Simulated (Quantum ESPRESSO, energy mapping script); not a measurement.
# NaFeO2: J from the energies of magnetic orders, part 2 of 2

Aim: the exchange couplings of NaFeO2 from the energies of a few collinear orders, and the ordering temperature that they give.

PBE with U = 4.5 eV on Fe d, ortho-atomic projectors; plane waves, U on orthogonalised atomic orbitals unless named otherwise, collinear spin, no spin–orbit coupling.

So far. Step 3 (Compensated +− start in cell A (8 atoms)): The run ends antiferromagnetic, 90.98 meV a magnetic atom below the parallel order of its cell. Step 4 (Run 3 (parallel; cell B, 8 atoms)): The run ends ferromagnetic. For each magnetic atom its energy differs from the parallel run of the first cell by 0.01 meV, an error that one common reference would have brought in.

The database entry behind the starting cell differs from later determinations by our own check (an axis about 1.0 % short against later determinations), so it need not match the best structure at ambient conditions.

## 5. Order 4: compensated +−, cell B of 8 atoms

Level of this step: PBE with U = 4.5 eV on Fe d, ortho-atomic projectors, GBRV potentials (Quantum ESPRESSO).

This order reverses 4 of the 6 neighbours at 3.02 Å and 2 of the 6 neighbours at 5.59 Å, counted for an average magnetic atom.

File pw.in:

```
&control
  calculation = 'scf'
  prefix = 'pw'
  outdir = './tmp/'
  pseudo_dir = './pseudo/'
  verbosity = 'low'
/
&system
  ibrav = 0
  nat = 8
  ntyp = 4
  ecutwfc = 45
  ecutrho = 360
  nbnd = 50
  occupations = 'smearing'
  smearing = 'fd'
  degauss = 0.00367493
  nspin = 2
  starting_magnetization(1) = 0.2500
  starting_magnetization(2) = -0.2500
/
&electrons
  conv_thr = 2.0e-08
  electron_maxstep = 120
  mixing_beta = 0.3
  mixing_mode = 'plain'
/
ATOMIC_SPECIES
  Fe1 55.8450 Fe.upf
  Fe2 55.8450 Fe.upf
  Na 22.9898 Na.upf
  O 15.9990 O.upf
CELL_PARAMETERS angstrom
  -3.01873774 0.00000000 0.00000000
  0.00000000 5.22860715 0.00000000
  1.50936887 -0.87143452 -5.31135646
ATOMIC_POSITIONS crystal
  Fe1 0.25000000 0.75000000 0.50000000
  Fe2 0.75000000 0.25000000 0.50000000
  Na 0.00000000 0.00000000 0.00000000
  Na 0.50000000 0.50000000 0.00000000
  O 0.83300000 0.61100000 0.66600000
  O 0.33300000 0.11100000 0.66600000
  O 0.66700000 0.88900000 0.33400000
  O 0.16700000 0.38900000 0.33400000
K_POINTS automatic
  7 4 7 0 0 0
HUBBARD {ortho-atomic}
U Fe1-3d 4.5
U Fe2-3d 4.5
```

The run is started by

```console
OMP_NUM_THREADS=1 mpirun -n 8 pw.x -nk 8 -in pw.in > pw.out
```

Log:

```text
[banner, memory and clock lines left out]
Program PWSCF v.7.5 starts
[...]
unit-cell volume          =     565.7355 (a.u.)^3
     number of atoms/cell      =            8
[...]
number of electrons       =        74.00
     number of Kohn-Sham states=           50
     kinetic-energy cutoff     =      45.0000  Ry
     charge density cutoff     =     360.0000  Ry
[...]
The total energy is F=E-TS. E is the sum of the following terms:
     one-electron contribution =    -525.53839282 Ry
     hartree contribution      =     296.90030229 Ry
     xc contribution           =    -117.14300470 Ry
     ewald contribution        =    -474.90424145 Ry
     Hubbard energy            =       0.21170824 Ry
     total magnetization       =     0.00 Bohr mag/cell
     absolute magnetization    =     8.97 Bohr mag/cell
     convergence has been achieved in  12 iterations
[key lines of the parts left out:]
!    total energy              =    -820.47362843 Ry
the Fermi energy is    10.6571 ev
```

It took 53 s on 8 MPI ranks of Intel Xeon Platinum 8559C (Emerald Rapids), shared host; peak memory 1.3 GiB; 7.1 min of CPU time.

The run ends antiferromagnetic, 91.72 meV a magnetic atom below the parallel order of its cell.

## 6. Order 5: parallel, cell C of 8 atoms

The parallel order again, as the reference for this cell.

This run holds the same structure in another cell (b 5.229 → 3.019 Å, c 5.590 → 10.765 Å, α 99.0 → 81.9°, β 105.7 → 81.9°, γ 90.0 → 60.0°).

File pw.in:

```
&control
  calculation = 'scf'
  prefix = 'pw'
  outdir = './tmp/'
  pseudo_dir = './pseudo/'
  verbosity = 'low'
/
&system
  ibrav = 0
  nat = 8
  ntyp = 3
  ecutwfc = 45
  ecutrho = 360
  nbnd = 55
  occupations = 'smearing'
  smearing = 'fd'
  degauss = 0.00367493
  nspin = 2
  starting_magnetization(1) = 0.2500
/
&electrons
  conv_thr = 2.0e-08
  electron_maxstep = 120
  mixing_beta = 0.3
  mixing_mode = 'plain'
/
ATOMIC_SPECIES
  Fe 55.8450 Fe.upf
  Na 22.9898 Na.upf
  O 15.9990 O.upf
CELL_PARAMETERS angstrom
  1.50936887 -2.61430357 0.00000000
  3.01873774 0.00000000 0.00000000
  1.50936887 -0.87143452 10.62271293
ATOMIC_POSITIONS crystal
  Fe 0.75000000 0.75000000 0.75000000
  Fe 0.25000000 0.25000000 0.25000000
  Na 0.00000000 0.00000000 0.00000000
  Na 0.50000000 0.50000000 0.50000000
  O 0.61100000 0.61100000 0.16700000
  O 0.11100000 0.11100000 0.66700000
  O 0.88900000 0.88900000 0.33300000
  O 0.38900000 0.38900000 0.83300000
K_POINTS automatic
  8 8 8 0 0 0
HUBBARD {ortho-atomic}
U Fe-3d 4.5
```

Log:

```text
[banner, memory and clock lines left out]
Program PWSCF v.7.5 starts
[...]
unit-cell volume          =     565.7355 (a.u.)^3
     number of atoms/cell      =            8
[...]
number of electrons       =        74.00
     number of Kohn-Sham states=           55
     kinetic-energy cutoff     =      45.0000  Ry
     charge density cutoff     =     360.0000  Ry
[...]
The total energy is F=E-TS. E is the sum of the following terms:
     one-electron contribution =    -525.35985211 Ry
     hartree contribution      =     296.79093148 Ry
     xc contribution           =    -117.18497522 Ry
     ewald contribution        =    -474.90424139 Ry
     Hubbard energy            =       0.19798508 Ry
     total magnetization       =    10.00 Bohr mag/cell
     absolute magnetization    =    10.00 Bohr mag/cell
     convergence has been achieved in  11 iterations
[key lines of the parts left out:]
!    total energy              =    -820.46015216 Ry
the Fermi energy is    10.5867 ev
```

Run time: 51 s. Hardware: 8 MPI ranks; peak memory 1.4 GiB.

The run ends ferromagnetic. For each magnetic atom its energy differs from the parallel run of the first cell by -0.04 meV, an error that one common reference would have brought in.

## 7. Order 6: compensated +−, cell C of 8 atoms

This order reverses 0 of the 6 neighbours at 3.02 Å and 6 of the 6 neighbours at 5.59 Å, counted for an average magnetic atom.

pw.in: that of step 6 with these lines changed.

```diff
@@ -10,6 +10,6 @@
   nat = 8
-  ntyp = 3
+  ntyp = 4
   ecutwfc = 45
   ecutrho = 360
-  nbnd = 55
+  nbnd = 50
   occupations = 'smearing'
@@ -19,2 +19,3 @@
   starting_magnetization(1) = 0.2500
+  starting_magnetization(2) = -0.2500
 /
@@ -27,3 +28,4 @@
 ATOMIC_SPECIES
-  Fe 55.8450 Fe.upf
+  Fe1 55.8450 Fe.upf
+  Fe2 55.8450 Fe.upf
   Na 22.9898 Na.upf
@@ -35,4 +37,4 @@
 ATOMIC_POSITIONS crystal
-  Fe 0.75000000 0.75000000 0.75000000
-  Fe 0.25000000 0.25000000 0.25000000
+  Fe1 0.75000000 0.75000000 0.75000000
+  Fe2 0.25000000 0.25000000 0.25000000
   Na 0.00000000 0.00000000 0.00000000
@@ -46,2 +48,3 @@
 HUBBARD {ortho-atomic}
-U Fe-3d 4.5
+U Fe1-3d 4.5
+U Fe2-3d 4.5
```

Log:

```text
[banner, memory and clock lines left out]
Program PWSCF v.7.5 starts
[...]
unit-cell volume          =     565.7355 (a.u.)^3
     number of atoms/cell      =            8
[...]
number of electrons       =        74.00
     number of Kohn-Sham states=           50
     kinetic-energy cutoff     =      45.0000  Ry
     charge density cutoff     =     360.0000  Ry
[...]
The total energy is F=E-TS. E is the sum of the following terms:
     one-electron contribution =    -525.35865508 Ry
     hartree contribution      =     296.78835134 Ry
     xc contribution           =    -117.18396225 Ry
     ewald contribution        =    -474.90424139 Ry
     Hubbard energy            =       0.19814512 Ry
     total magnetization       =     0.00 Bohr mag/cell
     absolute magnetization    =     9.98 Bohr mag/cell
     convergence has been achieved in  12 iterations
[key lines of the parts left out:]
!    total energy              =    -820.46036227 Ry
the Fermi energy is    10.5916 ev
```

Run time: 64 s. Hardware: 8 MPI ranks; peak memory 1.4 GiB.

The run ends antiferromagnetic, 1.43 meV a magnetic atom below the parallel order of its cell.

## 8. Mapping onto a Heisenberg model

Each energy difference is a sum of couplings weighted by the pairs that the order reverses. A few near shells are fitted to the differences by least squares. Energies are those extrapolated to zero occupation width, not the free energies F.

The orders that converged (zero: parallel moments in the same cell):

| order | atoms | energy (meV a magnetic atom) | moments (μB) | moments kept as typed | opposed neighbours at 3.02, 5.59 Å |
| --- | --- | --- | --- | --- | --- |
| parallel in cell A | 8 | 0.00 | 3.94 | yes | 0, 0 |
| compensated +− in cell A | 8 | -90.98 | 3.89 | yes | 4, 4 |
| parallel in cell B | 8 | 0.00 | 3.94 | yes | 0, 0 |
| compensated +− in cell B | 8 | -91.72 | 3.89 | yes | 4, 2 |
| parallel in cell C | 8 | 0.00 | 3.94 | yes | 0, 0 |
| compensated +− in cell C | 8 | -1.43 | 3.94 | yes | 0, 6 |

Couplings from the energies, with E = −Σ J e·e over ordered pairs:

| pair | distance (Å) | neighbours | J (meV) |
| --- | --- | --- | --- |
| Fe–Fe | 3.02 | 6 | -11.3 |
| Fe–Fe | 5.59 | 6 | -0.103 |

These orders cannot tell some unfitted shells from fitted ones: the value at 3.02 Å holds J(3.02) + J(5.23) + 2 J(7.99) and the value at 5.59 Å holds J(5.59) + 2 J(7.03); other unfitted shells add to the values wholly or in part. No temperature is drawn.

Adding the shell at 6.35 Å gives -11, -0.043 and -0.076 meV, an exact solve that tests nothing.

The script's first fit took in one more shell; these couplings were computed anew from the same energies.

Limits of this fit: it ranks the two lowest orders otherwise than their energies do.

## 9. Summary of results

```json
{
 "lowest order tried": "compensated +− in cell B",
 "largest fitted value (a combination of shells), Fe–Fe at 3.02 Å": "-11.3 meV"
}
```

What this shows: Of the orders tried, NaFeO2 prefers the order “compensated +− in cell B” under PBE+U (4.5 eV), QE, GBRV, with 4 of 6 neighbours at 3.02 Å and 2 of 6 neighbours at 5.59 Å opposed. Orders that were not tried, spirals among them, may lie lower. The largest fitted value is -11 meV, at 3.02 Å. It is a combination of shells that these orders cannot split, so neither its size nor its sign can be laid on that pair alone. The orders also reverse pairs at 5.23 and 6.35 Å, which are not fitted, so the fitted values hold their part too. No fitted order reverses the pairs at 6.04 Å, so their coupling is unknown and is set to zero in the model. With 3 differences for 2 couplings the fit misses by 0.58 meV at most, a small part of the spread. Taking in the shell at 6.35 Å as well gives -11, -0.043 and -0.076 meV. The shorter fit, which has an equation to spare, is the one used. In the fitted orders moments change by up to 1.3 % against the parallel run of the same cell, so their size stays put. With a near shell that the orders cannot separate, no temperature is given.

[Logs and program files are shortened in this print: banners, set-up blocks, solver, clock and traceback lines can be left out without a mark of their own.]

[Logs are printed without paths, hosts, clocks, repeated set-up lines and the standing remarks that a program may print on its own settings, such as how far it seeks lower states.]

[Hosts, paths, dates, database ids (printed as entryN), source tags and the programs' standing remarks are cut or masked in the printed files.]

[Where a cell is said to come from a database of computed structures, the database is the Materials Project.]
